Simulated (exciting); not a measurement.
# Core excitons at the W L₃ edge of WN2, part 2 of 3

Aim: the W L₃ absorption edge of WN2 with the electron–hole interaction treated explicitly, and what each term of the kernel does.

exciting sodium; X-ray absorption, core-level Bethe-Salpeter equation, exchange and statically screened direct term, Tamm-Dancoff, all-electron LAPW+lo LDA.

So far. Step 3 (A richer basis for the empty states): Against the first ground state the total energy moves by -1 meV an atom and the gap by 0.00 eV.

### 4. Screening, kernels and BSE for W atom 1

The absorber has 6 N at 2.09 Å (distorted trigonal prismatic, site symmetry -6m2).

The input, input.xml:

```
<input>
  <title>WN2</title>
  <structure speciespath="." autormt="false" epslat="1.0e-5">
    <crystal>
      <basevect>5.5228339973 0.0000000000 0.0000000000</basevect>
      <basevect>-2.7614169987 4.7829145426 0.0000000000</basevect>
      <basevect>0.0000000000 0.0000000000 14.6669134057</basevect>
    </crystal>
    <species speciesfile="W.xml" rmt="1.865">
      <atom coord="0.6666666667 0.3333333333 0.2500000000"/>
      <atom coord="0.3333333333 0.6666666667 0.7500000000"/>
    </species>
    <species speciesfile="N.xml" rmt="1.286">
      <atom coord="0.0000000000 0.0000000000 0.5904091000"/>
      <atom coord="0.0000000000 0.0000000000 0.4095909000"/>
      <atom coord="0.0000000000 0.0000000000 0.0904091000"/>
      <atom coord="0.0000000000 0.0000000000 0.9095909000"/>
    </species>
  </structure>
  <groundstate do="skip" xctype="LDA_PW" ngridk="6 6 2" rgkmax="7" gmaxvr="15" nempty="8" swidth="0.001" maxscl="100" epsengy="1e-5"/>
  <xs xstype="BSE" ngridk="5 5 2" ngridq="5 5 2" vkloff="0.097 0.273 0.493" rgkmax="7" nempty="36" gqmax="3" lmaxapwwf="5" lmaxemat="3" broad="0.09151" tevout="true">
    <energywindow intv="370.259 371.876" points="439"/>
    <screening screentype="full" nempty="55"/>
    <BSE xas="true" xasspecies="1" xasatom="1" xasedge="L3" bsetype="singlet" nstlxas="1 32"/>
    <qpointset>
      <qpoint>0 0 0</qpoint>
    </qpointset>
    <plan>
      <doonly task="xsgeneigvec"/>
      <doonly task="writepmatxs"/>
      <doonly task="scrgeneigvec"/>
      <doonly task="scrwritepmat"/>
      <doonly task="screen"/>
      <doonly task="scrcoulint"/>
    </plan>
  </xs>
</input>
```

The input, input.xml for the exchange start (cutoff and plan only):

```
  gqmax="2"
  <plan>
    <doonly task="exccoulint"/>
  </plan>
```

The input, input.xml for the last start (plan only):

```
  <plan>
    <doonly task="bse"/>
  </plan>
```

Launch:

```sh
$ OMP_NUM_THREADS=1 mpirun -n 4 exciting
$ OMP_NUM_THREADS=1 mpirun -n 4 exciting
$ OMP_NUM_THREADS=4 exciting
```

Numbers of over 12 decimals in the logs are rounded to 6 here.

Log:

```text
| EXCITING SODIUM started for task xsgeneigvec ( 301)                          =
One-shot GS runs for BSE calculations
One-shot GS runs for k+qmt/2 grids
Info(xsgeneigvec): Generating eigenvectors for Q-point      1
Info(xsgeneigvec): Generation of eigenvectors finished
| EXCITING SODIUM started for task writepmatxs ( 320)                          =
Info(writepmatxs): Momentum matrix elements finished
| EXCITING SODIUM started for task scrgeneigvec ( 401)                         =
One-shot GS runs for BSE calculations
One-shot GS runs for k+qmt/2 grids
Info(xsgeneigvec): Generating eigenvectors for Q-point      1
Using screening GS parameters.
Info(xsgeneigvec): Generation of eigenvectors finished
| EXCITING SODIUM started for task scrwritepmat ( 420)                         =
Info(writepmatxs): Momentum matrix elements finished
Info(scrwritepmat): Momentum matrix elements for screening finished
| EXCITING SODIUM started for task screen ( 430)                               =
Info(screenlauncher): Calculating screening for unshifted q-grid.
Info(screenlauncher): Number of q points:      10
Info(screenlauncher): lowest (partially)  unoccupied state:     39
Info(screenlauncher): highest (partially) occupied state  :     38
Info(screenlauncher): number of occupied states considered:   38
Info(screenlauncher): number of unoccupied states considered:   56
Info(screenlauncher): Starting loop over q-points
Info(screenlauncher): Screening for unshifted q-grid finished
Info(screenlauncher): Screening finished
| EXCITING SODIUM started for task scrcoulint ( 440)                           =
Info(scrcoulintlauncher): Setting up screened Coulomb interaction matrix W.
Info(scrcoulintlauncher): Using momentum transfer vectors from list :   1 to  1
Info(scrcoulintlauncher): Calculating screened Coulomb interaction matrix W
Info(scrcoulintlauncher): Momentum transfer list index: iqmt=  1
Info(scrcoulintlauncher): Momentum transfer: vqmtl=   0.000   0.000   0.000
Info(scrcoulintlauncher): Calculating RR block of W
Info(scrcoulint): Inspecting occupations...
Info(setranges_modxs): Number of non-reduced k-points:       50
Info(setranges_modxs): Number of states considered:       75
Info(setranges_modxs): Number of (partially) occupied states:       46
Info(setranges_modxs): Highest (partially) occupied states:       38
Info(setranges_modxs): Number of (partially) unoccupied states:       37
Info(setranges_modxs): Lowest (partially) unoccupied states:       39
Info(scrcoulint): Selecting transitions...
Info(select_transitions): Inspecting transitions in the  band interval:
  lowest occupied state:   7
  highest occupied state:  10
  lowest unoccupied state:  39
  highest unoccupied state:  70
  Opening gap with a scissor of:      0.000/H      0.000/eV
Info(select_transitions): Number of participating transitions:    6400
Info(scrcoulint): Size of file SCCLI will be about     0.311279 GB
Info(scrcoulint): Using q-grid
Info(scrcoulint): Number of reduced q-points:     10
Info(scrcoulint): Number of non-reduced q-points:     50
Info(scrcoulint): Calculating W(G1,G2,qr) fourier coefficients
Info(scrcoulint): Calculating W matrix elements
Info(scrcoulintlauncher): Screened coulomb interaction finished for iqmt=   1
| EXCITING SODIUM started for task exccoulint ( 441)                           =
Info(exccoulintlauncher): Setting up exchange interaction matrix V.
Info(exccoulintlauncher): Using momentum transfer vectors from list :   1 to  1
Info(exccoulintlauncher):Calculating exchange interaction matrix V
Info(exccoulintlauncher): Momentum transfer list index: iqmt=  1
Info(exccoulintlauncher): Momentum transfer: vqmtl=   0.000   0.000   0.000
Info(exccoulintlauncher): Calculating RR block of V
Info(exccoulint): Inspecting occupations...
Info(setranges_modxs): Number of non-reduced k-points:       50
Info(setranges_modxs): Number of states considered:       75
Info(setranges_modxs): Number of (partially) occupied states:       46
Info(setranges_modxs): Highest (partially) occupied states:       38
Info(setranges_modxs): Number of (partially) unoccupied states:       37
Info(setranges_modxs): Lowest (partially) unoccupied states:       39
Info(exccoulint): Selecting transitions...
Info(select_transitions): Inspecting transitions in the  band interval:
  lowest occupied state:   7
  highest occupied state:  10
  lowest unoccupied state:  39
  highest unoccupied state:  70
  Opening gap with a scissor of:      0.000/H      0.000/eV
Info(select_transitions): Number of participating transitions:    6400
Info(exccoulint): Size of file EXCLI will be about     0.311279 GB
Info(exccoulint): Generating plane wave matrix elements for momentum transfer iqmt=   1
  Timing (in seconds)	   :     699.126
Info(exccoulint): Generating V matrix elements
Info(exccoulint): Zeroing Coulomb potential at G+qmt index:  1
Info(exccoulintlauncher): Exchange interaction finished for iqmt=   1
| EXCITING SODIUM started for task bse ( 445)                                  =
Info(bselauncher): Init time:    1.585435
Info(bselauncher): Setting up and diagonalizing BSE Hamiltonian.
Info(bselauncher): Using momentum transfer vectors from list :   1 to  1
Info(bselauncher): Distributing qmt-points over   1 processes.
Info(bselauncher): BSE type: singlet
Info(bselauncher): Momentum transfer list index: iqmt=  1
Info(bselauncher): Momentum transfer: vqmtl=   0.000   0.000   0.000
Info(bse): Inspecting occupations...
Info(setranges_modxs): Number of non-reduced k-points:       50
Info(setranges_modxs): Number of states considered:       75
Info(setranges_modxs): Number of (partially) occupied states:       46
Info(setranges_modxs): Highest (partially) occupied states:       38
Info(setranges_modxs): Number of (partially) unoccupied states:       37
Info(setranges_modxs): Lowest (partially) unoccupied states:       39
Info(select_transitions): Inspecting transitions in the  band interval:
  lowest occupied state:   7
  highest occupied state:  10
  lowest unoccupied state:  39
  highest unoccupied state:  70
  Opening gap with a scissor of:      0.000/H      0.000/eV
Info(select_transitions): Number of participating transitions:    6400
Info(bse): Selecting transitions...
Info(bse):bsegap (eV): 10087.364388
Info(bse): Assembling BSE matrix
  RR/RA blocks of global BSE-Hamiltonian:
  Size of the Hamiltonian:    6400
  Number of k-points:      50
  Distributing matrix to   1 processes
  Local matrix shape   6400 x  6400
Info(bse): max local RAM needed for BSE matrices ~     0.610352 GB
Info(setup_bse_block): Setting up RR part of hamiltonian
Info(setup_bse_block): Singlet spin state
Info(bse): Diagonalizing RR Hamiltonian (TDA)
Info(bse): Invoking Lapack routine ZHEEVR
      6400 eigen solutions found in the interval:
         i1=       1 i2=    6400
Info(bse): Writing excition energies and oscillator strengths to text file.
Info(makespectrum_dist): Making spectrum using formula for coupling with time reversed AR basis.
Info(makespectrum_dist): Using formalism for vanishing momentum transfer.
Info(writederived): Writing quantities derived from the macroscopic dielectric function.
Info(bselauncher): Spectrum finished for iqmt=  1
Info(bselauncher): All done for BSE type singlet
```

The job ended after 30 min (4 MPI ranks of Intel Xeon at 2.70GHz, shared host).

Wall time by task: xsgeneigvec 45 s, writepmatxs 23 s, scrgeneigvec 33 s, scrwritepmat 13 s, screen 4.6 min, scrcoulint 6.2 min, exccoulint 12 min, bse 5.5 min.

The W L₃ spectrum of W atom 1 (energy from the Kohn–Sham onset, core level to the lowest empty state found on the meshes used, 10087.26 eV; the ground-state mesh sets it, and the shifted mesh has its lowest transition 0.10 eV above it; Im ε scaled to the maximum of the singlet run; cut below the end of the band set):

```csv
E (eV),isotropic,ε ⊥ c,ε ∥ c
-11.5,0.05,0.05,0.05
-11.0,0.06,0.06,0.05
-10.5,0.06,0.06,0.06
-10.0,0.07,0.07,0.06
-9.5,0.07,0.07,0.07
-9.0,0.08,0.08,0.08
-8.5,0.09,0.09,0.08
-8.0,0.10,0.10,0.09
-7.5,0.11,0.11,0.10
-7.0,0.12,0.12,0.11
-6.5,0.13,0.14,0.13
-6.0,0.15,0.16,0.15
-5.5,0.17,0.18,0.17
-5.0,0.20,0.21,0.19
-4.5,0.24,0.24,0.22
-4.0,0.28,0.29,0.26
-3.5,0.33,0.34,0.31
-3.0,0.40,0.41,0.37
-2.5,0.48,0.49,0.45
-2.0,0.58,0.60,0.54
-1.5,0.69,0.71,0.65
-1.0,0.81,0.83,0.77
-0.5,0.91,0.93,0.88
0.0,0.98,0.98,0.97
0.5,1.00,1.00,1.01
1.0,0.98,0.96,1.01
1.5,0.92,0.90,0.96
2.0,0.84,0.81,0.88
2.5,0.75,0.73,0.80
3.0,0.66,0.64,0.70
3.5,0.58,0.56,0.62
4.0,0.51,0.50,0.54
4.5,0.45,0.44,0.47
5.0,0.41,0.40,0.42
5.5,0.37,0.37,0.38
6.0,0.34,0.34,0.34
6.5,0.32,0.32,0.31
7.0,0.30,0.30,0.30
7.5,0.29,0.29,0.28
8.0,0.28,0.28,0.27
8.5,0.28,0.28,0.27
9.0,0.27,0.28,0.26
9.5,0.27,0.27,0.25
10.0,0.26,0.27,0.24
10.5,0.26,0.27,0.24
11.0,0.25,0.26,0.23
11.5,0.24,0.25,0.23
12.0,0.23,0.24,0.22
12.5,0.22,0.23,0.21
13.0,0.21,0.22,0.21
13.5,0.20,0.21,0.20
14.0,0.19,0.20,0.19
14.5,0.19,0.19,0.19
15.0,0.19,0.19,0.18
15.5,0.19,0.19,0.18
16.0,0.19,0.19,0.18
16.5,0.19,0.19,0.18
17.0,0.18,0.18,0.18
17.5,0.18,0.18,0.17
18.0,0.17,0.17,0.16
18.5,0.17,0.17,0.16
19.0,0.16,0.16,0.15
19.5,0.16,0.16,0.15
20.0,0.15,0.15,0.15
20.5,0.15,0.15,0.15
21.0,0.14,0.14,0.15
21.5,0.14,0.14,0.14
22.0,0.14,0.13,0.14
22.5,0.13,0.13,0.14
23.0,0.13,0.12,0.14
```

Maxima (height): 0.4 eV (1.00).

The Hamiltonian has 6400 rows. The lowest groups of eigenvalues and the brightest ones, on the scale above (the program counts from the shifted mesh's onset, 0.10 eV higher). Core spinors bring spin-forbidden partners, so dark means forbidden by spin or by symmetry, and the shifted mesh splits states that symmetry would keep together:

```csv
energy (eV),states within 10 meV,relative strength
-0.432,4,0.87
-0.409,4,0.99
-0.344,4,1.00
-0.088,4,0.020
-0.041,8,0.045
-0.015,4,0.013
0.093,8,0.19
0.497,12,0.38
0.733,4,0.17
0.773,4,0.19
```

### 5. Independent particles

Changes to input.xml since step 4:

```diff
@@ -23,3 +23,3 @@
     <screening screentype="full" nempty="55"/>
-    <BSE xas="true" xasspecies="1" xasatom="1" xasedge="L3" bsetype="singlet" nstlxas="1 32"/>
+    <BSE xas="true" xasspecies="1" xasatom="1" xasedge="L3" bsetype="IP" nstlxas="1 32"/>
     <qpointset>
@@ -28,8 +28,3 @@
     <plan>
-      <doonly task="xsgeneigvec"/>
-      <doonly task="writepmatxs"/>
-      <doonly task="scrgeneigvec"/>
-      <doonly task="scrwritepmat"/>
-      <doonly task="screen"/>
-      <doonly task="scrcoulint"/>
+      <doonly task="bse"/>
     </plan>
```

Launch:

```sh
$ OMP_NUM_THREADS=4 exciting
```

Log:

```text
| EXCITING SODIUM started for task bse ( 445)                                  =
Info(bselauncher): Init time:    1.449943
Info(bselauncher): Setting up and diagonalizing BSE Hamiltonian.
Info(bselauncher): Using momentum transfer vectors from list :   1 to  1
Info(bselauncher): Distributing qmt-points over   1 processes.
Info(bselauncher): BSE type: IP
Info(bselauncher): Momentum transfer list index: iqmt=  1
Info(bselauncher): Momentum transfer: vqmtl=   0.000   0.000   0.000
Info(bse): Inspecting occupations...
Info(setranges_modxs): Number of non-reduced k-points:       50
[...]
highest unoccupied state:  70
  Opening gap with a scissor of:      0.000/H      0.000/eV
Info(select_transitions): Number of participating transitions:    6400
Info(bse): Selecting transitions...
Info(bse):bsegap (eV): 10087.364388
Info(bse): IP requested, nothing much to do
Info(bse): Writing excition energies and oscillator strengths to text file.
Info(makespectrum_dist): Making spectrum using formula for coupling with time reversed AR basis.
Info(makespectrum_dist): Using formalism for vanishing momentum transfer.
Info(writederived): Writing quantities derived from the macroscopic dielectric function.
Info(bselauncher): Spectrum finished for iqmt=  1
Info(bselauncher): All done for BSE type IP
```

Elapsed: 3 s, on 4 threads.

Maxima (height): 2.6 eV (0.85). The spectrum differs from the singlet run by 38 % r.m.s. Moving the earlier curve by +2.1 eV leaves 11 %. The highest maximum lies at 2.6 eV (0.85), against 0.4 eV (1.00).

### 6. Exchange alone

Changes to input.xml since step 5:

```diff
@@ -23,3 +23,3 @@
     <screening screentype="full" nempty="55"/>
-    <BSE xas="true" xasspecies="1" xasatom="1" xasedge="L3" bsetype="IP" nstlxas="1 32"/>
+    <BSE xas="true" xasspecies="1" xasatom="1" xasedge="L3" bsetype="RPA" nstlxas="1 32"/>
     <qpointset>
```

Launch:

```sh
$ OMP_NUM_THREADS=4 exciting
```

Log:

```text
| EXCITING SODIUM started for task bse ( 445)                                  =
Info(bselauncher): Init time:    1.939975
Info(bselauncher): Setting up and diagonalizing BSE Hamiltonian.
Info(bselauncher): Using momentum transfer vectors from list :   1 to  1
Info(bselauncher): Distributing qmt-points over   1 processes.
Info(bselauncher): BSE type: RPA
Info(bselauncher): Momentum transfer list index: iqmt=  1
Info(bselauncher): Momentum transfer: vqmtl=   0.000   0.000   0.000
Info(bse): Inspecting occupations...
Info(setranges_modxs): Number of non-reduced k-points:       50
[...]
Info(setup_bse_block): Setting up RR part of hamiltonian
Info(setup_bse_block): Using RPA approximation
Info(bse): Diagonalizing RR Hamiltonian (TDA)
Info(bse): Invoking Lapack routine ZHEEVR
      6400 eigen solutions found in the interval:
         i1=       1 i2=    6400
Info(bse): Writing excition energies and oscillator strengths to text file.
Info(makespectrum_dist): Making spectrum using formula for coupling with time reversed AR basis.
Info(makespectrum_dist): Using formalism for vanishing momentum transfer.
Info(writederived): Writing quantities derived from the macroscopic dielectric function.
Info(bselauncher): Spectrum finished for iqmt=  1
Info(bselauncher): All done for BSE type RPA
```

Wall time 4.3 min (4 threads).

Maxima (height): 2.6 eV (0.85). The spectrum is that of the independent-particle run within 1 %.

### 7. Ground state with other settings

In this try the input is made faulty on purpose, to show what that does.

The input, input.xml:

```
<input>
  <title>WN2</title>
  <structure speciespath="." autormt="false" epslat="1.0e-5">
    <crystal>
      <basevect>5.5228339973 0.0000000000 0.0000000000</basevect>
      <basevect>-2.7614169987 4.7829145426 0.0000000000</basevect>
      <basevect>0.0000000000 0.0000000000 14.6669134057</basevect>
    </crystal>
    <species speciesfile="W.xml" rmt="1.865">
      <atom coord="0.6666666667 0.3333333333 0.2500000000"/>
      <atom coord="0.3333333333 0.6666666667 0.7500000000"/>
    </species>
    <species speciesfile="N.xml" rmt="1.286">
      <atom coord="0.0000000000 0.0000000000 0.5904091000"/>
      <atom coord="0.0000000000 0.0000000000 0.4095909000"/>
      <atom coord="0.0000000000 0.0000000000 0.0904091000"/>
      <atom coord="0.0000000000 0.0000000000 0.9095909000"/>
    </species>
  </structure>
  <groundstate do="fromscratch" xctype="LDA_PW" ngridk="6 6 2" rgkmax="3.5" gmaxvr="14" nempty="8" swidth="0.001" maxscl="100" epsengy="1e-5"/>
</input>
```

The input, SPECIES.xml, added lines:

```
<lo l="L">  <!-- L = 0, 1, 2, and 3 from Cs on -->
  <wf matchingOrder="0" trialEnergy="0.1500" searchE="false"/>
  <wf matchingOrder="1" trialEnergy="0.1500" searchE="false"/>
  <wf matchingOrder="0" trialEnergy="0.9000" searchE="false"/>
</lo>
```

Launch:

```sh
$ OMP_NUM_THREADS=1 mpirun -n 4 exciting
```

Log:

```text
EXCITING SODIUM started
********************************************************************************
* Ground-state run starting from atomic densities                              *
********************************************************************************
+ Starting initialization                                                      +
[... lattice and species ...]
 Spin treatment                             :    spin-unpolarised
 Number of Bravais lattice symmetries       :      24
[...]
valence-band maximum at   14      0.3333  0.3333  0.5000
     conduction-band minimum at    1      0.0000  0.0000  0.0000
+ Self-consistent loop stopped                                                 +
 STATE.OUT is written
********************************************************************************
* Groundstate module stopped                                                   *
********************************************************************************
 Total time spent (seconds)                 :        57.58
| EXCITING SODIUM stopped                                                      =
[key lines of the parts left out:]
Total energy                               :    -32529.31013866
Fermi energy                               :         0.53321275
```

Wall time 58 s (4 MPI ranks).

Against the second ground state the total energy moves by 8350 meV an atom and the gap by -0.94 eV.

(Continued in part 3 of 3.)

[Banner, clock and machine lines of the logs are left out without a mark of their own.]

[Logs are printed without paths, hosts, clocks, repeated set-up lines and the standing remarks that a program may print on its own settings, such as how far it seeks lower states.]

[Hosts, paths, dates, database ids (printed as entryN), source tags and the programs' standing remarks are cut or masked in the printed files.]
